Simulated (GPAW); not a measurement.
# Optical spectrum of LiF (Griceite), level by level

Settings are changed, step by step, from a base run on LiF (Griceite).

Calculated with GPAW 26.7.0; DFT, PBE, plane-wave PAW (GPAW data sets), scalar-relativistic, RPA, optical limit.

### Step 1. The structure

The structure is cubic, space group Fm-3m (No. 225). Conventional cell: a = 4.028 Å, b = 4.028 Å, c = 4.028 Å, α = 90.00°, β = 90.00°, γ = 90.00°. F has 6 Li at 2.01 Å nearest. Li has 6 F at 2.01 Å nearest. Farther neighbours and most contacts between anions are not listed.

### Step 2. Ground state

The self-consistent density comes first; it also tells whether there is a gap, which decides the occupations and the need for a Drude term.

This step: DFT, PBE, plane-wave PAW (GPAW data sets), scalar-relativistic, ground state (GPAW 26.7.0).

gs.py reads:

```python
from ase import Atoms
from ase.dft.bandgap import bandgap
from gpaw import GPAW, PW, FermiDirac

atoms = Atoms(['F', 'Li'],
              cell=[[0.000000000000, 2.014000000000, 2.014000000000],
                    [2.014000000000, 0.000000000000, 2.014000000000],
                    [2.014000000000, 2.014000000000, 0.000000000000]],
              scaled_positions=[[0.500000000000, 0.500000000000, 0.500000000000],
                                [0.000000000000, 0.000000000000, 0.000000000000]],
              pbc=[True, True, True])
atoms.calc = GPAW(mode=PW(500), xc='PBE', kpts={'size': (10, 10, 10), 'gamma': True},
                  occupations=FermiDirac(0.05), maxiter=150, txt='gs.txt')
print('energy (eV)', atoms.get_potential_energy())
print('Fermi level (eV)', atoms.calc.get_fermi_level())
print('valence electrons', atoms.calc.get_number_of_electrons())
print('gap (eV)', bandgap(atoms.calc, output=None)[0])
print('direct gap (eV)', bandgap(atoms.calc, direct=True, output=None)[0])
atoms.calc.write('gs.gpw')
```

On the command line:

```
> OMP_NUM_THREADS=1 python gs.py
```

Numbers of over 12 decimals in the logs are rounded to 6 here.

Log:

```text
__  _  _
 | _ |_)|_||  |
 |__||  | ||/\| - 26.7.0

Versions:
  Python: 3.12.14
  ASE:    3.29.0
  Numpy:  2.5.5
  Scipy:  1.18.1
  Libxc:  7.0.0

Input parameters:
  mode=PW(ecut=500.0),
  kpts=MonkhorstPack(size=(10, 10, 10), gamma=True),
  maxiter=150,
  occupations=Occupations(name='fermi-dirac', width=0.05, fixmagmom=False),
  xc=XC(name='PBE')

Diagonalizing LCAO Hamiltonian
Converting LCAO to pw mode

[...]
|          6 |        23.529 |     0.000 |
|          7 |        23.530 |     0.000 |

Gap: 9.061 eV
Transition (v -> c):
  (s=0, k=3, n=3, [0.20, 0.10, 0.10]) -> (s=0, k=0, n=4, [0.00, 0.00, 0.00])
Direct/indirect transitions are different
Direct gap: 9.063 eV
Transition at: (s=0, k=0, n=3, [0.00, 0.00, 0.00])

--- standard output ---
energy (eV) -9.421374
Fermi level (eV) 2.918536
valence electrons 8.0
gap (eV) 9.060626
direct gap (eV) 9.063349
[key lines of the parts left out:]
Converged in 8 steps
Free energy:      -9.421374
dipole moment: (-2.308561, -2.308561, -2.308561)  # |e|*Ang
```

Run time: 4.4 s. Hardware: 1 thread of Arm Neoverse V1, shared host; peak memory 0.12 GiB.

Numbers from this step:

```
energy                 : -9.421 eV
Fermi energy           : 2.919 eV
gap on the k-mesh      : 9.061 eV
direct gap on the mesh : 9.063 eV
electrons              : 8
```

There is a gap, 9.06 eV on this mesh (points off the mesh can give less), so no carriers' term is needed.

### Step 3. Bands for the response

At the fixed density, many empty bands are solved on the mesh of the response, since the spectrum sums over them.

This step: DFT, PBE, plane-wave PAW (GPAW data sets), scalar-relativistic, bands at fixed density (GPAW 26.7.0).

nscf.py reads:

```python
from ase.dft.bandgap import bandgap
from gpaw import GPAW, FermiDirac

calc = GPAW('gs.gpw').fixed_density(kpts={'size': (15, 15, 15), 'gamma': True}, nbands=22, convergence={'bands': 16},
                                    occupations=FermiDirac(0.001), txt='nscf.txt')
print('gap (eV)', bandgap(calc, output=None)[0])
print('direct gap (eV)', bandgap(calc, direct=True, output=None)[0])
print('top band over the Fermi level (eV)', min(calc.get_eigenvalues(kpt=k)[15] for k in range(len(calc.get_ibz_k_points()))) - calc.get_fermi_level())
calc.write('full.gpw', mode='all')
```

On the command line:

```
> OMP_NUM_THREADS=1 python nscf.py
```

Log:

```text
Diagonalizing LCAO Hamiltonian
Converting LCAO to pw mode
convergence criteria:
- Maximum integral of absolute [eigenst]ate change: 4e-08 eV^2 / valence electron
maximum number of iterations: 150

SCF iterations
|iter     |      energy | eigst |  dens |
|iter:   1||             | +3.06 |       |
|iter:   2||             | +1.31 |       |
|iter:   3||             | -1.24 |       |
|iter:   4||             | -2.95 |       |
|iter:   5||             | -4.81 |       |
|iter:   6||             | -6.23 |       |
|iter:   7||             | -7.58c|       |
SCF steps: 7
  __  _  _
 | _ |_)|_||  |
 |__||  | ||/\| - 26.7.0

Versions:
  Python: 3.12.14
  ASE:    3.29.0
  Numpy:  2.5.5
  Scipy:  1.18.1
  Libxc:  7.0.0

Input parameters:
  mode=PW(ecut=500.0),
  convergence={'bands': 16},
  gpts=array([15, 15, 15]),
  kpts=MonkhorstPack(size=(15, 15, 15), gamma=True),
  maxiter=150,
  nbands=22,
  occupations=Occupations(name='fermi-dirac', width=0.001, fixmagmom=False),
  parallel={},
  xc=XC(name='PBE')

--- standard output ---
gap (eV) 9.061145
direct gap (eV) 9.063349
top band over the Fermi level (eV) 38.405033
```

Elapsed: 16 s, on 1 thread; peak memory 0.15 GiB.

### Step 4. Dielectric function, RPA

Transitions between filled and empty bands, summed over the zone, give the optical response, so mesh, band count and broadening shape it.

The induced potential is part of this response.

This step: DFT, PBE, plane-wave PAW (GPAW data sets), scalar-relativistic, RPA, optical limit (GPAW 26.7.0).

df.py reads:

```python
from gpaw.response.df import DielectricFunction

df = DielectricFunction('full.gpw', frequencies={'type': 'nonlinear', 'domega0': 0.03, 'omega2': 8},
                        ecut=60,
                        eta=0.2,
                        nbands=16,
                        txt='df.txt')
for direction in ['x']:
    df.get_dielectric_function(xc='RPA', direction=direction, filename=f'df_{direction}.csv')
```

On the command line:

```
> OMP_NUM_THREADS=1 python df.py
```

Log:

```text
Using integrator: PointIntegrator
NonLinearFrequencyDescriptor(from 0.000 to 70.275 eV, 506 points)
Nonperiodic BCs:  [False False False]
Using integrator: PointIntegrator
NonLinearFrequencyDescriptor(from 0.000 to 70.275 eV, 506 points)
Nonperiodic BCs:  [False False False]

Calculating chi0 body with:
    Ground state adapter containing:
    Number of spins: 1
    Number of kpoints: 3375
    Number of irreducible kpoints: 120
    Number of completely occupied states: 4
    Number of partially occupied states: 4

    Linear response parametrization:
    q_c: [0.0, 0.0, 0.0]
[...]
Calculating chi0 optical extensions with:
    Ground state adapter containing:
    Number of spins: 1
    Number of kpoints: 3375
    Number of irreducible kpoints: 120
    Number of completely occupied states: 4
    Number of partially occupied states: 4

    Linear response parametrization:
    Number of frequency points: 506
    Planewave cutoff: 60.0
    Number of bands: 16
    Number of planewaves: 15
    Broadening (eta): 0.2
Integrating chi0 head and wings.

Symmetries of q_c:
    Direct symmetries (Uq -> q): 48
    Indirect symmetries (TUq -> q): 0
In total 48 allowed symmetries.

120 groups of equivalent kpoints. 96.444444% reduction.

Integral kind: spectral function wings
```

It took 3.8 s on 1 thread; peak memory 0.17 GiB.

Numbers from this step:

* electronic dielectric constant ε∞, mean over x, y and z (by symmetry where fewer were run): 1.930

The Im ε, E ∥ x has structure finer than the step of the table below, so its rows give means over 0.5 eV, whole bins alone (the curve runs from 0 to 21.9 eV). Peaks (eV: height): 11.25: 2.24, 17.17: 1.75, 21.75: 2.89.

Values under the direct gap are tails of Lorentzian lines. Table of Im ε, E ∥ x by photon energy; means over each step:

| photon energy (eV) | Im ε, E ∥ x |
| --- | --- |
| 0.5 | 8.5e-4 |
| 1.0 | 0.00171 |
| 1.5 | 0.00261 |
| 2.0 | 0.00357 |
| 2.5 | 0.00460 |
| 3.0 | 0.00573 |
| 3.5 | 0.00700 |
| 4.0 | 0.00846 |
| 4.5 | 0.0102 |
| 5.0 | 0.0122 |
| 5.5 | 0.0148 |
| 6.0 | 0.0180 |
| 6.5 | 0.0223 |
| 7.0 | 0.0282 |
| 7.5 | 0.0372 |
| 8.0 | 0.0523 |
| 8.5 | 0.0851 |
| 9.0 | 0.220 |
| 9.5 | 0.542 |
| 10.0 | 0.858 |
| 10.5 | 1.24 |
| 11.0 | 1.96 |
| 11.5 | 2.16 |
| 12.0 | 1.92 |
| 12.5 | 1.59 |
| 13.0 | 1.37 |
| 13.5 | 1.11 |
| 14.0 | 0.949 |
| 14.5 | 0.722 |
| 15.0 | 0.596 |
| 15.5 | 0.481 |
| 16.0 | 0.668 |
| 16.5 | 0.871 |
| 17.0 | 1.50 |
| 17.5 | 1.43 |
| 18.0 | 0.951 |
| 18.5 | 0.930 |
| 19.0 | 1.14 |
| 19.5 | 1.69 |
| 20.0 | 2.04 |
| 20.5 | 1.87 |
| 21.0 | 1.98 |
| 21.5 | 2.49 |

### Step 5. ALDA kernel

ALDA on top of RPA lets exchange and correlation respond too.

This step: DFT, PBE, plane-wave PAW (GPAW data sets), scalar-relativistic, linear-response TDDFT with the ALDA kernel, optical limit (GPAW 26.7.0).

Changes to df.py since step 4:

```diff
@@ -8,2 +8,2 @@
 for direction in ['x']:
-    df.get_dielectric_function(xc='RPA', direction=direction, filename=f'df_{direction}.csv')
+    df.get_dielectric_function(xc='ALDA', direction=direction, filename=f'df_{direction}.csv')
```

On the command line:

```
> OMP_NUM_THREADS=1 python df.py
```

Log:

```text
Using integrator: PointIntegrator
NonLinearFrequencyDescriptor(from 0.000 to 70.275 eV, 506 points)
Nonperiodic BCs:  [False False False]
Using integrator: PointIntegrator
NonLinearFrequencyDescriptor(from 0.000 to 70.275 eV, 506 points)
Nonperiodic BCs:  [False False False]

Calculating chi0 body with:
    Ground state adapter containing:
    Number of spins: 1
    Number of kpoints: 3375
    Number of irreducible kpoints: 120
    Number of completely occupied states: 4
    Number of partially occupied states: 4

    Linear response parametrization:
    q_c: [0.0, 0.0, 0.0]
[...]
Calculating chi0 optical extensions with:
    Ground state adapter containing:
    Number of spins: 1
    Number of kpoints: 3375
    Number of irreducible kpoints: 120
    Number of completely occupied states: 4
    Number of partially occupied states: 4

    Linear response parametrization:
    Number of frequency points: 506
    Planewave cutoff: 60.0
    Number of bands: 16
    Number of planewaves: 15
    Broadening (eta): 0.2
Integrating chi0 head and wings.

Symmetries of q_c:
    Direct symmetries (Uq -> q): 48
    Indirect symmetries (TUq -> q): 0
In total 48 allowed symmetries.

120 groups of equivalent kpoints. 96.444444% reduction.

Integral kind: spectral function wings
```

The job ended after 3.9 s (1 thread; peak memory 0.21 GiB).

This step gave:

* electronic dielectric constant ε∞, mean over x, y and z (by symmetry where fewer were run): 1.964
* main peak of Im epsilon, first axis: 21.16 eV

The Im ε has structure finer than the step of the table below, so its rows give means over 1 eV, whole bins alone (the curve runs from 0 to 21.9 eV). Peaks (eV: height): base run 11.3: 2.24, 17.2: 1.75, 21.8: 2.89; ALDA kernel 11.3: 2.26, 17.1: 1.90, 21.2: 2.65.

The runs together. The Im ε by photon energy; means over each step:

| photon energy (eV) | base run | ALDA kernel |
| --- | --- | --- |
| 1 | 0.00172 | 0.00177 |
| 2 | 0.00358 | 0.00369 |
| 3 | 0.00575 | 0.00592 |
| 4 | 0.00849 | 0.00874 |
| 5 | 0.0123 | 0.0126 |
| 6 | 0.0181 | 0.0186 |
| 7 | 0.0286 | 0.0292 |
| 8 | 0.0542 | 0.0550 |
| 9 | 0.250 | 0.250 |
| 10 | 0.863 | 0.862 |
| 11 | 1.88 | 1.89 |
| 12 | 1.90 | 1.93 |
| 13 | 1.37 | 1.40 |
| 14 | 0.921 | 0.962 |
| 15 | 0.581 | 0.625 |
| 16 | 0.654 | 0.752 |
| 17 | 1.38 | 1.53 |
| 18 | 1.02 | 1.05 |
| 19 | 1.18 | 1.51 |
| 20 | 1.97 | 2.49 |
| 21 | 2.02 | 2.52 |

ε∞ goes from 1.93 to 1.96, at about the same cost with the bands' step included (this step alone took 3.9 s, against 3.8 s).

### Step 6. Summary of results

| Item | Value |
| --- | --- |
| electronic dielectric constant ε∞, mean over x, y and z (by symmetry where fewer were run) (RPA) | 1.93 |

ε∞ moves in “ALDA kernel” (+2 %). On the mesh the gap is 9.06 eV and the least direct gap 9.06 eV. In the base spectrum excitons and phonon-assisted transitions are missing; PBE gaps are as a rule too small, which pulls the onset down and ε∞ up. The sum runs over mesh points, so small or evenly spaced maxima can still be ripples of the mesh. In this version of GPAW the matrix elements of the optical limit are incomplete, which can lower ε − 1 by up to a tenth where first-row anions or d states rule, and shift it by more in d metals.

[Machine, clock and banner lines and Python warnings are left out of the logs.]

[Logs are printed without paths, hosts, clocks, repeated set-up lines and the standing remarks that a program may print on its own settings, such as how far it seeks lower states.]

[Hosts, paths, dates, database ids (printed as entryN), source tags and the programs' standing remarks are cut or masked in the printed files.]
